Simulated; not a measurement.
**The valence band of H6C2SO2 as photoemission sees it**

Aim: the valence spectrum of H6C2SO2 from He I to hard X-rays, and which orbitals make each feature.

Main program and level: unnamed code; DFT, PBE, plane-wave PAW, default files, scalar-relativistic, in the first sound run; inputs show where later runs differ.

### Step 1. Starting point

Symmetry: Cmcm, No. 63, orthorhombic system. The conventional cell has a = 7.129 Å, b = 7.932 Å, c = 7.177 Å, α = 90.00°, β = 90.00°, γ = 90.00°. Nearest to S lie 2 O at 1.44 Å and 2 C at 1.76 Å. Nearest to O lie 1 S at 1.44 Å. Nearest to C lie 3 H at 1.08 to 1.10 Å and 1 S at 1.76 Å. Nearest to H lie 1 C at 1.10 Å. Nearest to H lie 1 C at 1.08 Å. Farther neighbours and most contacts between anions are not listed.

### Step 2. Self-consistent run, DOS and bands

The base run gives the projected DOS, from which the spectra are built. The DOS is taken on a denser mesh than the density.

The input, input.yaml:

```yaml
crystal:
  lattice:
    - [3.564495, -3.96597, 0.0]
    - [3.564495, 3.96597, 0.0]
    - [0.0, 0.0, 7.17658]
  atoms:
    - { symbol: S, position: [0.1443, 0.8557, 0.75] }
    - { symbol: S, position: [0.8557, 0.1443, 0.25] }
    - { symbol: O, position: [0.77852, 0.8771, 0.25] }
    - { symbol: O, position: [0.22148, 0.1229, 0.75] }
    - { symbol: O, position: [0.8771, 0.77852, 0.75] }
    - { symbol: O, position: [0.1229, 0.22148, 0.25] }
    - { symbol: C, position: [0.71864, 0.28136, 0.05721] }
    - { symbol: C, position: [0.28136, 0.71864, 0.55721] }
    - { symbol: C, position: [0.28136, 0.71864, 0.94279] }
    - { symbol: C, position: [0.71864, 0.28136, 0.44279] }
    - { symbol: H, position: [0.48639, 0.76513, 0.93668] }
    - { symbol: H, position: [0.51361, 0.23487, 0.43668] }
    - { symbol: H, position: [0.76513, 0.48639, 0.06332] }
    - { symbol: H, position: [0.23487, 0.51361, 0.56332] }
    - { symbol: H, position: [0.51361, 0.23487, 0.06332] }
    - { symbol: H, position: [0.48639, 0.76513, 0.56332] }
    - { symbol: H, position: [0.23487, 0.51361, 0.93668] }
    - { symbol: H, position: [0.76513, 0.48639, 0.43668] }
    - { symbol: H, position: [0.79577, 0.20423, 0.93325] }
    - { symbol: H, position: [0.20423, 0.79577, 0.43325] }
    - { symbol: H, position: [0.20423, 0.79577, 0.06675] }
    - { symbol: H, position: [0.79577, 0.20423, 0.56675] }
kpoints:
  mp_grid: { grid: [4, 4, 4] }
  band_path:
    path:
      - [[0.0, 0.0, 0.0], [-0.5, 0.5, 0.0], [-0.451947, 0.548053, 0.0]]
      - [[0.451947, 0.451947, 0.0], [0.0, 0.0, 0.0], [0.0, 0.0, 0.5], [0.451947, 0.451947, 0.5]]
      - [[-0.451947, 0.548053, 0.5], [-0.5, 0.5, 0.5], [-0.5, 0.5, 0.0]]
      - [[0.0, 0.0, 0.0], [0.0, 0.5, 0.0], [0.0, 0.5, 0.5]]
    npoints: 6
scf:
  occupations: { method: fermi_dirac, width: 0.02 }
  n_extra_bands: 40
hamiltonian:
  xc: pbe
  pseudopotentials: { kind: paw }
output:
  forces: true
  stress: true
  dos:
    projected:
      site_lists:
        S1: [0, 1]
        O3: [2, 3, 4, 5]
        C7: [6, 7, 8, 9]
        H11: [10, 11, 12, 13, 14, 15, 16, 17]
        H19: [18, 19, 20, 21]
    de: 0.05
    e_range: [-30, 12]
    nscf_kmesh: { grid: [8, 8, 6] }
  fatbands: true
```

Command:

```sh
dft run input.yaml --threads 2 --pin off --max-ram 4096MiB --backend cpu --events-out ev --progress --plain --runs-dir out
```

Numbers of over 12 decimals in the logs are rounded to 6 here.

The log of the run:

```text
scf.n_extra_bands = 40 over 32 filled bands (N_el = 64.0): the run solves 72 bands
Engine: dft, aarch64-unknown-linux-gnu
Pseudopotentials: kind: paw
Pseudopotential: S, paw, valence charge 6, recommended cutoff 420 eV (normal), S.paw
Pseudopotential: O, paw, valence charge 6, recommended cutoff 420 eV (normal), O.paw
Pseudopotential: C, paw, valence charge 4, recommended cutoff 420 eV (normal), C.paw
Pseudopotential: H, paw, valence charge 1, recommended cutoff 420 eV (normal), H.paw
Functional definition: PBE
  parameter kappa = 0.804
  parameter beta = 0.066725
  exchange = pbe_x(kappa = kappa, mu = beta*pi^2/3)
  correlation = pbe_c(beta = beta)
Crystal: 22 atoms, lattice volume = 202.906 Å³
Basis set: ecut = 420 eV, 3941 PW (Γ), exchange–correlation on 72×72×96 points (8 copies of the dense FFT grid, shifted against one another)
Bands: 72, of which v1, the nominal top of the filled ones, is band 32 counted from 1 (31 counted from 0)
Symmetry: 8 space group operations
Space group: Cmcm (ITA 63), of the structure as read, at distance tolerance 5.9e-5 Å
k-points: 21 of 64
Non-local potential: S, projectors of the file, l = 0: 2, l = 1: 2, l = 2: 2
Non-local potential: O, projectors of the file, l = 0: 2, l = 1: 2, l = 2: 1
Non-local potential: C, projectors of the file, l = 0: 2, l = 1: 2, l = 2: 1
Non-local potential: H, projectors of the file, l = 0: 2, l = 1: 1
PAW form: soft (Blöchl's): semilocal exchange-correlation on the pseudo side does not see the compensation charge
PAW one-centre angular grid: S, 110 points (default); XC on 64 Gauss nodes
PAW one-centre angular grid: O, 110 points (default); XC on 64 Gauss nodes
PAW one-centre angular grid: C, 110 points (default); XC on 64 Gauss nodes
PAW one-centre angular grid: H, 110 points (default); XC on 64 Gauss nodes
Initial density: superposition of atomic densities (neutral atoms: chi_scale 0, normalization atom), corrected by the library's trained network
Initial wavefunctions: pseudopotential atomic-orbital guess
Functional: x = pbe(κ = 0.804, μ = 0.219515), c = pbe(β = 0.066725)
SCF iter   1: F=—  HF=-5267.859212 eV  |F-HF|=—  |Δ(HF+E_count)|=         —  Δρ=4.82e-3  dr2=5.88e-2  ethr=1.77e-3  ⟨swp⟩=6.0  Hψ=7764  notcnv=0  defer=254
preconditioner: auto → Resta (q_TF=auto, 2.251 Å⁻¹)  ε∞=2.2  [insulator: Δε(μ)=6.408 eV  Ē_g=19.190 eV  σ=0.020 eV  W_gap=1.00  n_scr=36 (ndim 8)  ℏωp=20.9 eV  f_vac=0.081  D(μ)=0.00/eV (n_scr^D=0)  ε∞_Penn≈2.2]
SCF iter   2: F=—  HF=-5267.838085 eV  |F-HF|=—  |Δ(HF+E_count)|=   2.11e-2  Δρ=2.59e-3  dr2=9.02e-3  ethr=9.19e-5  ⟨swp⟩=2.9  Hψ=2343  notcnv=0  defer=704
SCF iter   3: F=—  HF=-5267.840689 eV  |F-HF|=—  |Δ(HF+E_count)|=   2.60e-3  Δρ=1.06e-3  dr2=2.11e-3  ethr=1.41e-5  ⟨swp⟩=2.0  Hψ=1417  notcnv=0  defer=704
SCF iter   4: F=—  HF=-5267.842051 eV  |F-HF|=—  |Δ(HF+E_count)|=   1.36e-3  Δρ=4.98e-4  dr2=4.83e-4  ethr=3.29e-6  ⟨swp⟩=3.0  Hψ=1494  notcnv=0  defer=704
SCF iter   5: F=—  HF=-5267.842292 eV  |F-HF|=—  |Δ(HF+E_count)|=   2.41e-4  Δρ=1.31e-4  dr2=3.42e-5  ethr=7.55e-7  ⟨swp⟩=2.1  Hψ=1281  notcnv=0  defer=704
SCF iter   6: F=—  HF=-5267.842556 eV  |F-HF|=—  |Δ(HF+E_count)|=   2.64e-4  Δρ=3.12e-5  dr2=2.81e-6  ethr=5.34e-8  ⟨swp⟩=2.1  Hψ=1365  notcnv=0  defer=704
SCF iter   7: F=-5267.842556 eV  HF=-5267.842556 eV  |F-HF|=9.46e-8  |Δ(HF+E_count)|=   1.22e-7  Δρ=7.18e-6  dr2=8.41e-8  ethr=1.56e-10  ⟨swp⟩=14.6  Hψ=10955  notcnv=0
SCF 1 converged in 7 iterations: F = -5267.842556 eV  dr2 = 8.41e-8
  greatest PAW one-centre occupation: 0.879 electrons in one spin orbital (limit 2), on the O atom at site 5 (counted from 0), in its partial waves of l = 0
NSCF: frozen V_eff on 58 k-points
NSCF: frozen V_eff on 84 k-points
SCF converged after 7 iterations
Free energy (F): -5267.842556 eV
Harris-Foulkes:  -5267.842556 eV  (|F-HF|=9.46e-8)
Internal energy: -5267.842556 eV  (E = F + TS)
E sigma→0 (E₀):  -5267.842556 eV
Fermi energy:    3.138885 eV
--- Per-component energies (eV) ---
  E_band       = -420.624556
  E_kinetic    = 1473.887573
  E_local      = -3755.607775  (includes V_loc(G=0)·N_el)
  E_nonlocal   = 375.701479
  E_hartree    = 1306.532302
  E_xc         = -794.275935
  E_vxc        = -935.013417  (∫ρ·V_xc dr)
  E_paw        = -2240.221914  (= ΣΔE_a)
  E_vpaw       = -192.648067  (= ΣTr[D̂ρ^β])
  E_aug_tail   = -0.006823  (compensation charges beyond the density's cutoff)
  E_ewald      = -1633.851464
  E_smearing   = -0.000000  (= −TS)
  E_closure    = 0.000000  (closes the sum)
  Σ components = -5267.842556   (vs F -5267.842556, Δ=0.00e0)
--- Forces (eV/Å), atoms counted from 1 ---
  atom   1  S      0.00000000    -1.28681251     0.00000000
  atom   2  S      0.00000000     1.28681251     0.00000000
  atom   3  O     -1.26195311    -0.79762375     0.00000000
  atom   4  O      1.26195311     0.79762375     0.00000000
  atom   5  O     -1.26195311     0.79762375     0.00000000
  atom   6  O      1.26195311    -0.79762375     0.00000000
  atom   7  C      0.00000000     0.60237696     0.23771159
  atom   8  C      0.00000000    -0.60237696     0.23771159
  atom   9  C      0.00000000    -0.60237696    -0.23771159
  atom  10  C      0.00000000     0.60237696    -0.23771159
  atom  11  H     -0.01337719     0.07115255    -0.00335349
  atom  12  H      0.01337719    -0.07115255    -0.00335349
  atom  13  H     -0.01337719    -0.07115255     0.00335349
  atom  14  H      0.01337719     0.07115255     0.00335349
  atom  15  H      0.01337719    -0.07115255     0.00335349
  atom  16  H     -0.01337719     0.07115255     0.00335349
  atom  17  H      0.01337719     0.07115255    -0.00335349
  atom  18  H     -0.01337719    -0.07115255    -0.00335349
  atom  19  H      0.00000000    -0.29466749    -0.41166701
  atom  20  H      0.00000000     0.29466749    -0.41166701
  atom  21  H      0.00000000     0.29466749     0.41166701
  atom  22  H      0.00000000    -0.29466749     0.41166701
  max |Σ_I F_I| component: 2.19e-16 eV/Å
--- Stress (GPa, compression-positive) ---
        6.413339       0.000000       0.000000
        0.000000       4.350814       0.000000
        0.000000       0.000000       3.510316
  P = ⅓ Tr σ = 4.7582 GPa (47.582 kbar)
--- Band table (eV; the first three rows and the last of 21) ---
  k-point 0: bands = [... 28 lower, -0.8963, -0.7804, -0.4093, -0.0532, 6.3253, 6.8182, 6.8417, 7.0467, ... 36 higher]
  k-point 1: bands = [... 28 lower, -0.8689, -0.6873, -0.4507, -0.2194, 6.5255, 6.9950, 7.0193, 7.5161, ... 36 higher]
  k-point 2: bands = [... 28 lower, -0.5708, -0.5708, -0.5579, -0.5579, 6.9268, 6.9268, 7.4817, 7.4817, ... 36 higher]
  k-point 20: bands = [... 28 lower, -0.4499, -0.4499, -0.2535, -0.2535, 7.6982, 7.6982, 8.0059, 8.0059, ... 36 higher]
```

The job ended after 53 s (2 threads of Arm Neoverse V2, shared host; peak memory 0.81 GiB).

The column dr2 measures how far the density is from self-consistency, as an energy; F and HF (Harris–Foulkes) agree once it is small.

This step gave:

```
free energy                                    : -5267.8426 eV
Fermi energy                                   : 3.139 eV
symmetry operations                            : 8
pressure                                       : 4.758 GPa
gap on the k-mesh                              : 6.379 eV
zero of energy                                 : valence-band maximum
share of occupied states in no projected shell : 0.0185 of the occupied states in the window
gap on the path                                : 6.378 eV
least direct gap on the path                   : 6.378 eV
valence top on path                            : 0 eV
```

Electronic bands along the path, in eV, zero at the valence-band maximum; v1 is the highest filled band, c1 the lowest empty one:

```csv
point,v4,v3,v2,v1
Γ,-0.84,-0.73,-0.36,0.00
halfway,-0.65,-0.48,-0.36,-0.11
Y,-0.56,-0.36,-0.21,-0.16
halfway,-0.56,-0.36,-0.22,-0.16
C0,-0.56,-0.36,-0.23,-0.16
jump to Σ0,-0.56,-0.36,-0.23,-0.16
halfway,-0.57,-0.55,-0.47,-0.07
Γ,-0.84,-0.73,-0.36,0.00
halfway,-0.82,-0.63,-0.40,-0.17
Z,-0.52,-0.52,-0.51,-0.51
halfway,-0.55,-0.55,-0.30,-0.30
A0,-0.41,-0.41,-0.20,-0.20
jump to E0,-0.41,-0.41,-0.20,-0.20
halfway,-0.40,-0.40,-0.20,-0.20
T,-0.40,-0.40,-0.20,-0.20
halfway,-0.49,-0.36,-0.21,-0.18
Y,-0.56,-0.36,-0.21,-0.16
jump to Γ,-0.84,-0.73,-0.36,0.00
halfway,-0.65,-0.62,-0.41,-0.05
S,-0.53,-0.51,-0.29,-0.18
halfway,-0.53,-0.52,-0.27,-0.19
R,-0.54,-0.54,-0.23,-0.23
```

Of the projections kept (S s, S p, O s, O p, C s, C p, H s, not projected), the largest for each band there; the rest of the weight can lie on other orbitals:

| point | v4 | v3 | v2 | v1 |
| --- | --- | --- | --- | --- |
| Γ | O p 0.91 | O p 0.91 | O p 0.89 | O p 0.59 |
| Y | O p 0.91 | O p 0.92 | O p 0.60 | O p 0.60 |
| C0 | O p 0.91 | O p 0.92 | O p 0.60 | O p 0.60 |
| Σ0 | O p 0.91 | O p 0.92 | O p 0.60 | O p 0.60 |
| Γ | O p 0.91 | O p 0.91 | O p 0.89 | O p 0.59 |
| Z | O p 0.59 | O p 0.59 | O p 0.89 | O p 0.89 |

The DOS has structure finer than the step of the table below, so its rows give means over 1 eV, whole bins alone (the curve runs from -22.8 to 15.1 eV). Peaks (eV: height): total -21.3: 40, -18.4: 40, -12.9: 21.7, -5.3: 21.3; O 2p -5.3: 5.84, -1.5: 15.9, -0.9: 11.7, -0.6: 16.2; C 2p -5.5: 5.25, -5.3: 5.91, -3.8: 5.76, -3.0: 9.22; H 1s -12.9: 3.76, -11.4: 5.83, -3.0: 5.37, 9.6: 4.27; C 2s -12.9: 7.81, -11.4: 9.96, -7.6: 1.66.

DOS against E, zero at the valence-band maximum; means over each step; 7 of 8 lines; values in states/eV/cell:

```
E (eV)   total     O 2p     C 2p     H 1s     C 2s     S 3p     O 2s
   -22       0        0        0        0        0        0        0
   -21    4.00    0.435    0.131   0.0525   0.0692    0.146     1.88
   -20       0        0        0        0        0        0        0
   -19       0        0        0        0        0        0        0
   -18    4.00    0.202  0.00907  0.00755   5.7e-5     1.00     2.73
   -17       0        0        0        0        0        0        0
   -16       0        0        0        0        0        0        0
   -15       0        0        0        0        0        0        0
   -14       0        0        0        0        0        0        0
   -13    4.00   0.0360    0.151    0.712     1.43    0.734    0.543
   -12   0.336  0.00463  0.00180   0.0996    0.167   0.0563   9.7e-5
   -11    3.66   0.0435   0.0246     1.07     1.84    0.624  0.00192
   -10       0        0        0        0        0        0        0
    -9       0        0        0        0        0        0        0
    -8    3.83    0.549    0.644    0.830    0.511   0.0641    0.646
    -7   0.167   0.0232   0.0278   0.0345   0.0247  0.00295   0.0292
    -6    2.24    0.466    0.684    0.320   0.0713    0.618   0.0408
    -5    9.75     2.97     2.54     1.21    0.141     1.76    0.943
    -4    6.75     1.28     3.23     1.76   0.0170    0.173    0.154
    -3    9.26     1.40     4.66     2.69   0.0163    0.203    0.150
    -2    1.72     1.33    0.248   0.0355   0.0134  0.00199  0.00336
    -1    8.89     7.41    0.725    0.319   0.0511   0.0502  0.00831
     0    5.39     3.83     1.11    0.133   0.0774   0.0504  0.00226
     1       0        0        0        0        0        0        0
     2       0        0        0        0        0        0        0
     3       0        0        0        0        0        0        0
     4       0        0        0        0        0        0        0
     5       0        0        0        0        0        0        0
     6  0.0184  0.00140   6.0e-4  0.00586  0.00256  0.00273  0.00116
     7    4.33    0.390    0.484     1.01    0.204     1.07    0.183
     8    8.33    0.929     1.23     1.33    0.519     1.74    0.226
     9    7.48    0.706     1.40     1.38    0.447     1.14   0.0535
    10    8.18    0.381     1.14     2.35    0.453    0.563   0.0347
    11    7.01    0.184     1.02     1.93    0.275    0.255   0.0220
    12    6.56    0.134    0.901     1.70    0.187    0.172   0.0151
    13    5.85    0.160    0.500    0.848    0.150    0.149   0.0225
    14    4.44    0.120    0.219    0.443    0.125    0.133   0.0168
```

This run's widths, added to any smearing of the DOS itself: Gaussian 0.35 eV, Lorentzian 0.1 eV plus 0.08 an eV of depth. The intensity by binding energy, zero at the valence-band maximum; values in % of the maximum within 13 eV:

| binding energy (eV) | 60 eV | 150 eV | 1486.7 eV | 9251.7 eV |
| --- | --- | --- | --- | --- |
| 0 | 33.1 | 32.5 | 14.6 | 4.35 |
| 2 | 11.2 | 11.2 | 7.37 | 4.19 |
| 4 | 31.0 | 30.2 | 31.4 | 20.7 |
| 6 | 12.4 | 16.7 | 28.4 | 19.4 |
| 8 | 10.5 | 17.9 | 64.3 | 79.1 |
| 10 | 2.13 | 4.08 | 11.6 | 10.5 |
| 12 | 5.97 | 12.7 | 37.6 | 32.6 |
| 14 | 2.46 | 5.74 | 20.0 | 19.9 |
| 16 | 1.35 | 3.62 | 14.0 | 13.5 |
| 18 | 6.42 | 19.5 | 77.3 | 70.6 |
| 20 | 3.79 | 10.5 | 47.5 | 54.1 |
| 22 | 4.29 | 11.3 | 55.4 | 70.2 |

Maxima picked by a test of local sharpness, so broad peaks and shoulders can be missing; peaks within 0.45 eV of a curve's cut are left out. Valence peaks, by row:

| photon energy (eV) | binding energy (eV) | height (% of the maximum within 13 eV) | main shell | its share (%) |
| --- | --- | --- | --- | --- |
| 60 | 21.25 | 6.894 | O 2s | 53.94 |
| 60 | 18.4 | 7.804 | O 2s | 74.12 |
| 60 | 12.9 | 8.367 | C 2s | 50.12 |
| 60 | 11.4 | 8.796 | C 2s | 67.85 |
| 60 | 7.697 | 13.24 | O 2p | 35.68 |
| 60 | 5.197 | 44.66 | O 2p | 57.96 |
| 60 | 3.147 | 41.76 | C 2p | 46.68 |
| 60 | 1.397 | 66.81 | O 2p | 92.42 |
| 60 | 0.4475 | 100 | O 2p | 92.74 |
| 150 | 21.25 | 18.26 | O 2s | 67.49 |
| 150 | 18.4 | 23.73 | O 2s | 80.74 |
| 150 | 12.9 | 19.41 | C 2s | 43.47 |
| 150 | 11.4 | 17.88 | C 2s | 67.15 |
| 150 | 7.697 | 22.67 | O 2s | 37.41 |
| 150 | 5.197 | 59.78 | O 2p | 43.6 |
| 150 | 3.147 | 37.05 | O 2p | 46.59 |
| 150 | 1.397 | 66.55 | O 2p | 93.42 |
| 150 | 0.4475 | 100 | O 2p | 93.38 |
| 1487 | 21.25 | 89.6 | O 2s | 59.88 |
| 1487 | 18.4 | 94.43 | O 2s | 88.36 |
| 1487 | 12.9 | 67.06 | O 2s | 35.04 |
| 1487 | 11.4 | 46.45 | C 2s | 66.39 |
| 1487 | 7.697 | 81.36 | O 2s | 45.4 |
| 1487 | 5.197 | 100 | O 2s | 54.74 |
| 1487 | 3.797 | 32.41 | O 2s | 51.9 |
| 1487 | 1.447 | 30.53 | O 2p | 72.99 |
| 1487 | 0.4475 | 42.31 | O 2p | 79.93 |
| 9252 | 21.25 | 113.6 | S 3s | 55.16 |
| 9252 | 18.45 | 86.29 | O 2s | 89.73 |
| 9252 | 12.9 | 66.83 | S 3s | 39.88 |
| 9252 | 11.45 | 34.73 | C 2s | 64.77 |
| 9252 | 7.697 | 100 | S 3s | 57.26 |
| 9252 | 5.147 | 67.27 | O 2s | 77.56 |
| 9252 | 3.847 | 20.95 | O 2s | 75.01 |
| 9252 | 1.447 | 12.8 | S 3s | 48.94 |
| 9252 | 0.4475 | 10.06 | O 2p | 47.29 |

The intensity has structure finer than the step of the table below, so its rows give means over 1 eV, whole bins alone (the curve runs from -22.8 to 1.43 eV). Peaks (eV: height): S K-beta -18.4: 26.1, -11.5: 29.4, -5.3: 99.7; S K-beta, E along x -18.4: 74.1, -5.0: 53.8, -0.5: 17.0; S K-beta, E along y -12.9: 68.6, -5.2: 102; S K-beta, E along z -11.4: 68.9, -5.5: 162; S L2,3 -21.3: 99.9, -12.9: 43.0, -7.7: 93.8.

Shapes are the site's partial DOS without matrix elements, which overweights lines from ligand s bands. Intensity against emission energy less the core level's binding energy, zero at the valence-band maximum; means over each step; 7 of 13 lines; values in % of the unpolarised maximum:

| emission energy less the core level's binding energy (eV) | S K-beta | S K-beta, E along x | S K-beta, E along y | S K-beta, E along z | S L2,3 | O K | O K, E along x |
| --- | --- | --- | --- | --- | --- | --- | --- |
| -22 | 4.67 | 5.87 | 7.61 | 0.547 | 61.6 | 1.13 | 2.49 |
| -21 | 6.98 | 10.6 | 9.68 | 0.649 | 86.8 | 1.57 | 3.46 |
| -20 | 9.91 | 23.2 | 5.72 | 0.781 | 36.3 | 0.874 | 1.86 |
| -19 | 20.0 | 55.6 | 3.52 | 0.964 | 14.5 | 0.891 | 1.76 |
| -18 | 22.4 | 62.8 | 3.09 | 1.23 | 7.71 | 0.878 | 1.69 |
| -17 | 11.1 | 28.1 | 3.64 | 1.63 | 5.16 | 0.395 | 0.732 |
| -16 | 6.68 | 12.3 | 5.41 | 2.29 | 4.36 | 0.237 | 0.405 |
| -15 | 6.85 | 6.67 | 10.4 | 3.50 | 5.22 | 0.203 | 0.305 |
| -14 | 12.7 | 4.21 | 27.8 | 6.18 | 12.1 | 0.243 | 0.284 |
| -13 | 26.2 | 2.99 | 61.7 | 14.1 | 35.9 | 0.394 | 0.314 |
| -12 | 26.7 | 2.30 | 34.4 | 43.4 | 15.6 | 0.451 | 0.355 |
| -11 | 23.4 | 1.95 | 12.8 | 55.5 | 5.81 | 0.528 | 0.461 |
| -10 | 9.91 | 1.84 | 7.32 | 20.6 | 5.03 | 0.509 | 0.717 |
| -9 | 6.68 | 2.01 | 7.02 | 11.0 | 12.0 | 1.03 | 1.73 |
| -8 | 8.81 | 2.75 | 11.9 | 11.8 | 66.5 | 3.86 | 7.10 |
| -7 | 14.8 | 4.96 | 15.2 | 24.2 | 31.6 | 3.19 | 5.32 |
| -6 | 54.1 | 16.9 | 45.9 | 99.4 | 5.65 | 9.39 | 13.2 |
| -5 | 80.5 | 46.9 | 83.9 | 111 | 2.94 | 23.4 | 37.7 |
| -4 | 30.8 | 23.5 | 35.7 | 33.2 | 2.40 | 16.1 | 28.6 |
| -3 | 18.1 | 10.8 | 15.7 | 27.8 | 1.64 | 15.5 | 26.1 |
| -2 | 6.59 | 4.60 | 5.42 | 9.76 | 3.35 | 20.6 | 5.40 |
| -1 | 6.02 | 9.58 | 3.11 | 5.38 | 4.01 | 73.7 | 31.6 |
| 0 | 5.07 | 8.54 | 1.97 | 4.71 | 0.795 | 42.4 | 30.6 |

Sums over each group's atoms; left-over states aren't shared out by site. Site centres, by row:

```csv
group,element,shell,occupied states,centre of occupied part (eV),centre up to the window's top (eV)
S1,S,3s,2.18,-16.16,-4.982
S1,S,3p,5.489,-9.7,-0.5635
O3,O,2s,7.138,-15.22,-13.41
O3,O,2p,19.98,-2.805,-1.184
C7,C,2s,4.431,-10.89,-3.49
C7,C,2p,14.19,-3.926,0.7206
H11,H,1s,6.185,-5.768,3.092
H19,H,1s,3.091,-5.95,2.936
```

Shapes are the site's partial DOS without matrix elements, which overweights lines from ligand s bands. Emission peaks, by row, the first 40 of 55 rows:

| line | energy (eV) | height (%) |
| --- | --- | --- |
| S K-beta | -18.4 | 26.12 |
| S K-beta | -12.8 | 28.9 |
| S K-beta | -11.45 | 29.39 |
| S K-beta | -5.297 | 100 |
| S K-beta | -0.4975 | 8.444 |
| S K-beta, E along x | -18.4 | 74.17 |
| S K-beta, E along x | -4.947 | 53.86 |
| S K-beta, E along x | -0.4975 | 17.15 |
| S K-beta, E along y | -21.25 | 10.5 |
| S K-beta, E along y | -12.9 | 68.75 |
| S K-beta, E along y | -5.247 | 102.2 |
| S K-beta, E along z | -11.35 | 69.03 |
| S K-beta, E along z | -5.447 | 162.1 |
| S K-beta, E along z | -3.147 | 32.18 |
| S L2,3 | -21.25 | 100 |
| S L2,3 | -12.9 | 43.23 |
| S L2,3 | -7.697 | 94.56 |
| S L2,3 | -1.497 | 11.17 |
| O K | -7.697 | 5.195 |
| O K | -5.147 | 28.05 |
| O K | -3.197 | 18.98 |
| O K | -1.397 | 67.23 |
| O K | -0.4475 | 100 |
| O K, E along x | -7.697 | 9.625 |
| O K, E along x | -5.147 | 46.42 |
| O K, E along x | -3.697 | 33.77 |
| O K, E along x | -0.4975 | 102.6 |
| O K, E along y | -4.947 | 25.38 |
| O K, E along y | -3.197 | 14.16 |
| O K, E along y | -1.497 | 147.2 |
| O K, E along y | -0.4975 | 100.1 |
| O K, E along z | -5.447 | 20.39 |
| O K, E along z | -3.147 | 10.18 |
| O K, E along z | -0.9475 | 164.1 |
| O K, E along z | -0.2475 | 129.7 |
| C K | -7.697 | 10.54 |
| C K | -5.247 | 48.67 |
| C K | -3.097 | 100 |
| C K | -1.447 | 22.65 |
| C K | -0.2475 | 42.38 |

(Part 1 of 3 ends here.)

[Logs are printed without paths, hosts, clocks, repeated set-up lines and the standing remarks that a program may print on its own settings, such as how far it seeks lower states.]

[Hosts, paths, dates, database ids (printed as entryN), source tags and the programs' standing remarks are cut or masked in the printed files.]

[Maps of the electrostatic potential energy from the program leave out the sawtooth potential of an applied field or a dipole correction, so their vacuum need not be flat; work functions include it.]

[Peak lists hold at most the 14 tallest peaks of each spectrum; further lines can be left out.]
